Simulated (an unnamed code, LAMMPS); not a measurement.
**Charge trapping in glassy 58SiO2-12Al2O3-15Na2O-15K2O (mol %) (84 atoms)**

Does an extra electron or hole in glassy 58SiO2-12Al2O3-15Na2O-15K2O (mol %) (84 atoms) stay spread out, or do the atoms trap it?

Program: the unnamed code. Level of theory: Kohn-Sham DFT, PBE, PAW (set soft_2), plane waves. Results are calculated unless marked as measured.

**1. The structure**

The cell holds 84 atoms: 15 Si, 6 Al, 8 Na, 8 K and 47 O. Cell: a = 10.534 Å, b = 10.534 Å, c = 10.534 Å, α = 90.0°, β = 90.0°, γ = 90.0°. 84 atoms (15 Si, 6 Al, 8 Na, 8 K, 47 O) placed at random at 2.53 g/cm³, melted at 4000 K for 10 ps at fixed volume with the Morse and Coulomb pair potential with partial charges (Pedone, Malavasi, Menziani, Cormack and Segre, J. Phys. Chem. B 110, 11780 (2006)). Quenched from 4000 K to 300 K at 30 K/ps and fixed volume, held 10 ps at zero pressure.

What the set-up can't give: The quench rate of 30 K/ps far exceeds what a furnace or splat quench reaches, so expect more defects and frozen-in strain than in a real sample. The network of bonds at the start is that of the classical potential that made the cell, and needn't be the one that DFT or experiment would give. Only the Γ point is sampled, in a cell whose shortest periodic width is 11 Å.

**2. Single point at the start**

A single point comes first, to see the forces before anything moves.

The input, input.yaml:

```yaml
crystal:
  lattice:
    - [10.53397, 0.0, 0.0]
    - [0.0, 10.53397, 0.0]
    - [0.0, 0.0, 10.53397]
  atoms:
    - { symbol: Si, position: [0.74929, 0.85349, 0.48258] }
    - { symbol: Si, position: [0.60174, 0.52035, 0.30415] }
    - { symbol: Si, position: [0.14741, 0.91141, 0.78771] }
    - { symbol: Si, position: [0.16019, 0.15241, 0.61261] }
    - { symbol: Si, position: [0.33345, 0.68705, 0.77446] }
    - { symbol: Si, position: [0.96903, 0.59374, 0.10905] }
    - { symbol: Si, position: [0.23088, 0.53775, 0.00721] }
    - { symbol: Si, position: [0.33407, 0.14925, 0.37701] }
    - { symbol: Si, position: [0.31704, 0.59193, 0.28812] }
    - { symbol: Si, position: [0.76316, 0.75684, 0.20065] }
    - { symbol: Si, position: [0.0659, 0.47628, 0.3771] }
    - { symbol: Si, position: [0.72198, 0.33272, 0.50804] }
    - { symbol: Si, position: [0.84556, 0.16986, 0.8756] }
    - { symbol: Si, position: [0.82757, 0.43285, 0.77115] }
    - { symbol: Si, position: [0.50122, 0.27614, 0.16762] }
    - { symbol: Al, position: [0.08295, 0.33373, 0.84792] }
    - { symbol: Al, position: [0.84484, 0.93945, 0.7063] }
    - { symbol: Al, position: [0.54824, 0.91459, 0.80569] }
    - { symbol: Al, position: [0.95837, 0.1821, 0.40605] }
    - { symbol: Al, position: [0.64831, 0.0096, 0.052] }
    - { symbol: Al, position: [0.56535, 0.09242, 0.54602] }
    - { symbol: Na, position: [0.17767, 0.49832, 0.63375] }
    - { symbol: Na, position: [0.56141, 0.2358, 0.84607] }
    - { symbol: Na, position: [0.01328, 0.68281, 0.69231] }
    - { symbol: Na, position: [0.74712, 0.09003, 0.28976] }
    - { symbol: Na, position: [0.57463, 0.63649, 0.65395] }
    - { symbol: Na, position: [0.41376, 0.40546, 0.52979] }
    - { symbol: Na, position: [0.80812, 0.61604, 0.55693] }
    - { symbol: Na, position: [0.79768, 0.71992, 0.91564] }
    - { symbol: K, position: [0.1207, 0.21506, 0.12755] }
    - { symbol: K, position: [0.42335, 0.81289, 0.48279] }
    - { symbol: K, position: [0.59349, 0.5246, 0.96948] }
    - { symbol: K, position: [0.83781, 0.29609, 0.16781] }
    - { symbol: K, position: [0.32798, 0.92772, 0.11949] }
    - { symbol: K, position: [0.02426, 0.94051, 0.07788] }
    - { symbol: K, position: [0.33691, 0.14919, 0.85079] }
    - { symbol: K, position: [0.08041, 0.878, 0.3844] }
    - { symbol: O, position: [0.36143, 0.58201, 0.67786] }
    - { symbol: O, position: [0.65049, 0.74755, 0.52189] }
    - { symbol: O, position: [0.59539, 0.25488, 0.54268] }
    - { symbol: O, position: [0.44448, 0.7859, 0.77818] }
    - { symbol: O, position: [0.86925, 0.84319, 0.57877] }
    - { symbol: O, position: [0.04539, 0.32689, 0.36401] }
    - { symbol: O, position: [0.83479, 0.09727, 0.73876] }
    - { symbol: O, position: [0.20346, 0.95164, 0.91328] }
    - { symbol: O, position: [0.01012, 0.54659, 0.49324] }
    - { symbol: O, position: [0.53707, 0.98753, 0.94699] }
    - { symbol: O, position: [0.69703, 0.85193, 0.1086] }
    - { symbol: O, position: [0.68255, 0.62755, 0.23248] }
    - { symbol: O, position: [0.31112, 0.61654, 0.90705] }
    - { symbol: O, position: [0.15539, 0.26182, 0.71587] }
    - { symbol: O, position: [0.98446, 0.20613, 0.9144] }
    - { symbol: O, position: [0.70428, 0.87144, 0.7842] }
    - { symbol: O, position: [0.00935, 0.52924, 0.24751] }
    - { symbol: O, position: [0.66073, 0.46267, 0.42943] }
    - { symbol: O, position: [0.77496, 0.82588, 0.33811] }
    - { symbol: O, position: [0.45922, 0.06687, 0.41579] }
    - { symbol: O, position: [0.22132, 0.50914, 0.3799] }
    - { symbol: O, position: [0.46477, 0.55905, 0.33769] }
    - { symbol: O, position: [0.45256, 0.31271, 0.02849] }
    - { symbol: O, position: [0.80713, 0.25023, 0.41369] }
    - { symbol: O, position: [0.09444, 0.61393, 0.02818] }
    - { symbol: O, position: [0.03064, 0.14114, 0.54102] }
    - { symbol: O, position: [0.38699, 0.26019, 0.27661] }
    - { symbol: O, position: [0.19625, 0.76037, 0.74625] }
    - { symbol: O, position: [0.77139, 0.31483, 0.85163] }
    - { symbol: O, position: [0.27125, 0.19024, 0.51085] }
    - { symbol: O, position: [0.87151, 0.50966, 0.0435] }
    - { symbol: O, position: [0.58781, 0.39366, 0.21275] }
    - { symbol: O, position: [0.59061, 0.14884, 0.1628] }
    - { symbol: O, position: [0.97507, 0.43924, 0.79063] }
    - { symbol: O, position: [0.99583, 0.89886, 0.78851] }
    - { symbol: O, position: [0.94076, 0.07797, 0.2837] }
    - { symbol: O, position: [0.69531, 0.99762, 0.5098] }
    - { symbol: O, position: [0.51167, 0.03265, 0.68933] }
    - { symbol: O, position: [0.23763, 0.06453, 0.30135] }
    - { symbol: O, position: [0.29956, 0.53883, 0.14217] }
    - { symbol: O, position: [0.9005, 0.72364, 0.14258] }
    - { symbol: O, position: [0.79954, 0.37911, 0.62472] }
    - { symbol: O, position: [0.77378, 0.09902, 0.98106] }
    - { symbol: O, position: [0.76315, 0.56606, 0.76969] }
    - { symbol: O, position: [0.18619, 0.40238, 0.95212] }
    - { symbol: O, position: [0.18438, 0.01603, 0.67904] }
    - { symbol: O, position: [0.28689, 0.7363, 0.28885] }
kpoints:
  mp_grid: { grid: [1, 1, 1] }
hamiltonian:
  xc: pbe
scf:
  occupations: { method: fixed }
output:
  forces: true
```

Launch:

```sh
$ dft run input.yaml --threads 4 --pin off --max-ram 8192MiB --backend cpu --events-out ev --progress --plain --runs-dir out
```

Numbers of over 12 decimals in the logs are rounded to 6 here.

The log of the run:

```text
[...]
Pseudopotentials: kind: paw
Pseudopotential: Si, paw, valence charge 4, recommended cutoff 420 eV (normal), Si.paw
Pseudopotential: Al, paw, valence charge 3, recommended cutoff 420 eV (normal), Al.paw
Pseudopotential: Na, paw, valence charge 9, recommended cutoff 420 eV (normal), Na.paw
Pseudopotential: K, paw, valence charge 9, recommended cutoff 420 eV (normal), K.paw
Pseudopotential: O, paw, valence charge 6, recommended cutoff 420 eV (normal), O.paw
[... 5 lines on functional and potentials left out ...]
Crystal: 84 atoms, lattice volume = 1168.897 Å³
Basis set: ecut = 420 eV, 22887 PW (Γ), exchange–correlation on 144×144×144 points (8 copies of the dense FFT grid, shifted against one another)
Bands: 336, of which v1, the nominal top of the filled ones, is band 252 counted from 1 (251 counted from 0)
Symmetry: 1 space group operations
Space group: P1 (ITA 1), of the structure as read, at distance tolerance 1.1e-4 Å
k-points: 1
[... 11 lines on functional and potentials left out ...]
Initial density: superposition of atomic densities (neutral atoms: chi_scale 0, normalization atom), corrected by the library's trained network
Initial wavefunctions: pseudopotential atomic-orbital guess
[...]
SCF iter   1: F=—  HF=-63713.275112 eV  |F-HF|=—  |Δ(HF+E_count)|=         —  Δρ=1.95e-3  dr2=6.79e-2  ethr=1.77e-3  ⟨swp⟩=6.0  Hψ=1079  notcnv=0  defer=82
preconditioner: auto → Resta (q_TF=auto, 2.371 Å⁻¹)  ε∞=2.8  [insulator: Δε(μ)=3.030 eV  Ē_g=17.365 eV  n_scr=250 (ndim 8)  ℏωp=23.6 eV  f_vac=0.114  ε∞_Penn≈2.8]
SCF iter   2: F=—  HF=-63713.286807 eV  |F-HF|=—  |Δ(HF+E_count)|=   1.17e-2  Δρ=1.11e-3  dr2=1.67e-2  ethr=1.35e-5  ⟨swp⟩=2.0  Hψ=517  notcnv=0  defer=82
SCF iter   3: F=—  HF=-63713.288441 eV  |F-HF|=—  |Δ(HF+E_count)|=   1.63e-3  Δρ=4.84e-4  dr2=5.12e-3  ethr=3.32e-6  ⟨swp⟩=2.0  Hψ=429  notcnv=0  defer=74
automatic band count: iteration 3 solves 328 bands in place of 336: the levels show a gap, and the empty bands left out lie too high to hold charge; the band table lists the bands solved (type scf.n_extra_bands for more)
SCF iter   4: F=—  HF=-63713.288905 eV  |F-HF|=—  |Δ(HF+E_count)|=   4.64e-4  Δρ=1.99e-4  dr2=4.93e-4  ethr=1.01e-6  ⟨swp⟩=2.0  Hψ=428  notcnv=0  defer=74
SCF iter   5: F=—  HF=-63713.288988 eV  |F-HF|=—  |Δ(HF+E_count)|=   8.38e-5  Δρ=9.17e-5  dr2=1.01e-4  ethr=9.79e-8  ⟨swp⟩=2.0  Hψ=444  notcnv=0  defer=74
SCF iter   6: F=—  HF=-63713.289062 eV  |F-HF|=—  |Δ(HF+E_count)|=   7.37e-5  Δρ=4.76e-5  dr2=2.32e-5  ethr=2.01e-8  ⟨swp⟩=2.0  Hψ=444  notcnv=0  defer=74
SCF iter   7: F=—  HF=-63713.290278 eV  |F-HF|=—  |Δ(HF+E_count)|=   1.22e-3  Δρ=1.31e-5  dr2=2.21e-6  ethr=4.60e-9  ⟨swp⟩=2.0  Hψ=577  notcnv=0  defer=73
SCF iter   8: F=—  HF=-63713.290280 eV  |F-HF|=—  |Δ(HF+E_count)|=   2.49e-6  Δρ=1.02e-5  dr2=1.04e-6  ethr=4.39e-10  ⟨swp⟩=2.0  Hψ=488  notcnv=0  defer=73
SCF iter   9: F=-63713.290280 eV  HF=-63713.290280 eV  |F-HF|=4.55e-8  |Δ(HF+E_count)|=   1.76e-7  Δρ=2.12e-6  dr2=5.70e-8  ethr=1.98e-11  ⟨swp⟩=3.0  Hψ=1259  notcnv=0
SCF 1 converged in 9 iterations: F = -63713.290280 eV  dr2 = 5.70e-8
[...]
SCF converged after 9 iterations
Free energy (F): -63713.290280 eV
Harris-Foulkes:  -63713.290280 eV  (|F-HF|=4.55e-8)
Internal energy: -63713.290280 eV  (E = F + TS)
E sigma→0 (E₀):  -63713.290280 eV
Fermi energy:    4.535579 eV
--- Per-component energies (eV) ---
[...]
Σ components = -63713.290280   (vs F -63713.290280, Δ=0.00e0)
--- Forces (eV/Å), atoms counted from 1 ---
  atom   1  Si    -2.64667560     1.26517175     2.29509912
  atom   2  Si     1.50595827    -2.19096889    -1.50876039
  atom   3  Si    -1.15638442    -1.18962908    -2.28048105
  atom   4  Si    -0.64773919    -0.57399773    -1.25470148
[...]
atom  84  O     -0.00755961     1.55631561     0.32946959
  max |Σ_I F_I| component: 7.84e-5 eV/Å
```

The job ended after 14 s (4 threads of AMD EPYC 7R43, shared host; peak memory 1.3 GiB).

The r.m.s. force at the start is 1.3 eV/Å.

**3. Relaxation**

With the cell held, the atoms are moved downhill towards a nearby minimum.

The input, input.yaml:

```yaml
crystal:
  lattice:
    - [10.53397, 0.0, 0.0]
    - [0.0, 10.53397, 0.0]
    - [0.0, 0.0, 10.53397]
  atoms:
    [... the 84 atom lines of step 2 ...]
kpoints:
  mp_grid: { grid: [1, 1, 1] }
hamiltonian:
  xc: pbe
scf:
  occupations: { method: fixed }
output:
  forces: true
relax:
  f_tol: 0.05
  max_steps: 120
```

The log of the run:

```text
[...]
Crystal: 84 atoms, lattice volume = 1168.897 Å³
Basis set: ecut = 420 eV, 22887 PW (Γ), exchange–correlation on 144×144×144 points (8 copies of the dense FFT grid, shifted against one another)
Bands: 336, of which v1, the nominal top of the filled ones, is band 252 counted from 1 (251 counted from 0)
Symmetry: 1 space group operations
[...]
k-points: 1
[...]
SCF iter   1: F=—  HF=-63713.275108 eV  |F-HF|=—  |Δ(HF+E_count)|=         —  Δρ=1.95e-3  dr2=6.79e-2  ethr=1.77e-3  ⟨swp⟩=6.0  Hψ=1079  notcnv=0  defer=82
[...]
SCF iter   6: F=-63713.290268 eV  HF=-63713.290273 eV  |F-HF|=5.01e-6  |Δ(HF+E_count)|=   5.08e-5  Δρ=4.78e-5  dr2=2.34e-5  ethr=1.24e-8  ⟨swp⟩=2.0  Hψ=1027  notcnv=0
SCF 1 converged in 6 iterations: F = -63713.290268 eV  dr2 = 2.34e-5
[...]
relax step   1: F+E_penalty+E_count = -63713.29026805 eV  Δ(F+E_penalty+E_count) = +0.000e0 eV  max|allowed force component| = 4.320e0 eV/Å  Δτ_max = 0.0000 Å  (6 SCF iters, dr2 threshold 6.25e-5 eV, accepted)
[... from here on, the SCF cycles and remarks between the steps are left out ...]
relax step   2: F+E_penalty+E_count = -63717.16839785 eV  Δ(F+E_penalty+E_count) = -3.878e0 eV  max|allowed force component| = 2.759e0 eV/Å  Δτ_max = 0.1950 Å  (6 SCF iters, dr2 threshold 1.00e-4 eV, accepted)
relax step   3: F+E_penalty+E_count = -63720.25919732 eV  Δ(F+E_penalty+E_count) = -3.091e0 eV  max|allowed force component| = 9.351e-1 eV/Å  Δτ_max = 0.1935 Å  (7 SCF iters, dr2 threshold 1.00e-4 eV, accepted)
relax step   4: F+E_penalty+E_count = -63720.86254998 eV  Δ(F+E_penalty+E_count) = -6.034e-1 eV  max|allowed force component| = 5.516e-1 eV/Å  Δτ_max = 0.1960 Å  (7 SCF iters, dr2 threshold 1.00e-4 eV, accepted)
relax step   5: F+E_penalty+E_count = -63721.07582165 eV  Δ(F+E_penalty+E_count) = -2.133e-1 eV  max|allowed force component| = 4.089e-1 eV/Å  Δτ_max = 0.2000 Å  (7 SCF iters, dr2 threshold 3.50e-5 eV, accepted)
relax step   6: F+E_penalty+E_count = -63721.19576059 eV  Δ(F+E_penalty+E_count) = -1.199e-1 eV  max|allowed force component| = 2.605e-1 eV/Å  Δτ_max = 0.1370 Å  (7 SCF iters, dr2 threshold 5.82e-5 eV, accepted)
relax step   7: F+E_penalty+E_count = -63721.19224417 eV  Δ(F+E_penalty+E_count) = +3.516e-3 eV  max|allowed force component| = 1.096e0 eV/Å  Δτ_max = 0.2000 Å  (7 SCF iters, dr2 threshold 2.75e-5 eV, rejected (line search))
relax step   8: F+E_penalty+E_count = -63721.29619427 eV  Δ(F+E_penalty+E_count) = -1.004e-1 eV  max|allowed force component| = 1.416e-1 eV/Å  Δτ_max = 0.1000 Å  (9 SCF iters, accepted)
relax step   9: F+E_penalty+E_count = -63721.34788472 eV  Δ(F+E_penalty+E_count) = -5.169e-2 eV  max|allowed force component| = 7.402e-2 eV/Å  Δτ_max = 0.1000 Å  (7 SCF iters, dr2 threshold 5.92e-6 eV, accepted)
relax step  10: F+E_penalty+E_count = -63721.36787550 eV  Δ(F+E_penalty+E_count) = -1.999e-2 eV  max|allowed force component| = 1.644e-1 eV/Å  Δτ_max = 0.1454 Å  (9 SCF iters, accepted)
relax step  11: F+E_penalty+E_count = -63721.37530906 eV  Δ(F+E_penalty+E_count) = -7.434e-3 eV  max|allowed force component| = 1.215e-1 eV/Å  Δτ_max = 0.0528 Å  (6 SCF iters, dr2 threshold 7.39e-6 eV, accepted)
relax step  12: F+E_penalty+E_count = -63721.38440468 eV  Δ(F+E_penalty+E_count) = -9.096e-3 eV  max|allowed force component| = 1.941e-1 eV/Å  Δτ_max = 0.2000 Å  (7 SCF iters, dr2 threshold 8.06e-6 eV, accepted)
relax step  13: F+E_penalty+E_count = -63721.41895770 eV  Δ(F+E_penalty+E_count) = -3.455e-2 eV  max|allowed force component| = 1.246e-1 eV/Å  Δτ_max = 0.0676 Å  (6 SCF iters, dr2 threshold 2.06e-5 eV, accepted)
relax step  14: F+E_penalty+E_count = -63721.37909655 eV  Δ(F+E_penalty+E_count) = +3.986e-2 eV  max|allowed force component| = 2.323e-1 eV/Å  Δτ_max = 0.1053 Å  (7 SCF iters, dr2 threshold 6.39e-6 eV, rejected (line search))
relax step  15: F+E_penalty+E_count = -63721.43407276 eV  Δ(F+E_penalty+E_count) = -1.512e-2 eV  max|allowed force component| = 5.898e-2 eV/Å  Δτ_max = 0.0510 Å  (9 SCF iters, accepted)
relax step  16: F+E_penalty+E_count = -63721.44884282 eV  Δ(F+E_penalty+E_count) = -1.477e-2 eV  max|allowed force component| = 5.346e-2 eV/Å  Δτ_max = 0.1000 Å  (9 SCF iters, accepted)
relax step  17: F+E_penalty+E_count = -63721.44904460 eV  Δ(F+E_penalty+E_count) = -2.018e-4 eV  max|allowed force component| = 1.105e-1 eV/Å  Δτ_max = 0.0716 Å  (9 SCF iters, accepted)
relax step  18: F+E_penalty+E_count = -63721.43130680 eV  Δ(F+E_penalty+E_count) = +1.774e-2 eV  max|allowed force component| = 2.491e-1 eV/Å  Δτ_max = 0.0691 Å  (6 SCF iters, dr2 threshold 1.00e-5 eV, rejected (line search))
relax step  19: F+E_penalty+E_count = -63721.45322418 eV  Δ(F+E_penalty+E_count) = -4.180e-3 eV  max|allowed force component| = 2.610e-2 eV/Å  Δτ_max = 0.0335 Å  (9 SCF iters, accepted)
SCF converged after 9 iterations
Free energy (F): -63721.453224 eV
[...]
Internal energy: -63721.453224 eV  (E = F + TS)
E sigma→0 (E₀):  -63721.453224 eV
Fermi energy:    4.601033 eV
[...]
Σ components = -63721.453224   (vs F -63721.453224, Δ=0.00e0)
--- Forces (eV/Å), atoms counted from 1 ---
  atom   1  Si     0.00559563    -0.00230004     0.00059331
  atom   2  Si    -0.00536965     0.01163379    -0.01719665
  atom   3  Si    -0.01903460     0.01085007     0.00443737
  atom   4  Si    -0.01900611    -0.00830608    -0.01180713
[...]
atom  84  O     -0.00850109     0.00546007    -0.00264445
  max |Σ_I F_I| component: 4.19e-5 eV/Å
--- Relaxed structure (19 steps of the walk, 16 accepted, 0 SCFs on fresh bases) ---
  F+E_penalty+E_count = -63721.45322418 eV   max|allowed force component| = 2.610e-2 eV/Å
  atoms:
    - { symbol: Si, position: [0.745396, 0.845769, 0.496421] }
    - { symbol: Si, position: [0.595695, 0.517691, 0.294574] }
    - { symbol: Si, position: [0.149858, 0.908026, 0.787156] }
    - { symbol: Si, position: [0.157097, 0.158994, 0.604813] }
[...]
- { symbol: O, position: [0.271895, 0.739861, 0.289572] }
```

Elapsed: 3.3 min, on 4 threads; peak memory 1.3 GiB; 12 min of CPU time.

The relaxation converged after 19 steps, 8.16 eV below its start, with a largest force component of 0.026 eV/Å.

(Continued in part 2 of 4.)

[Logs are printed without paths, hosts, clocks, repeated set-up lines and the standing remarks that a program may print on its own settings, such as how far it seeks lower states.]

[Hosts, paths, dates, database ids (printed as entryN), source tags and the programs' standing remarks are cut or masked in the printed files.]
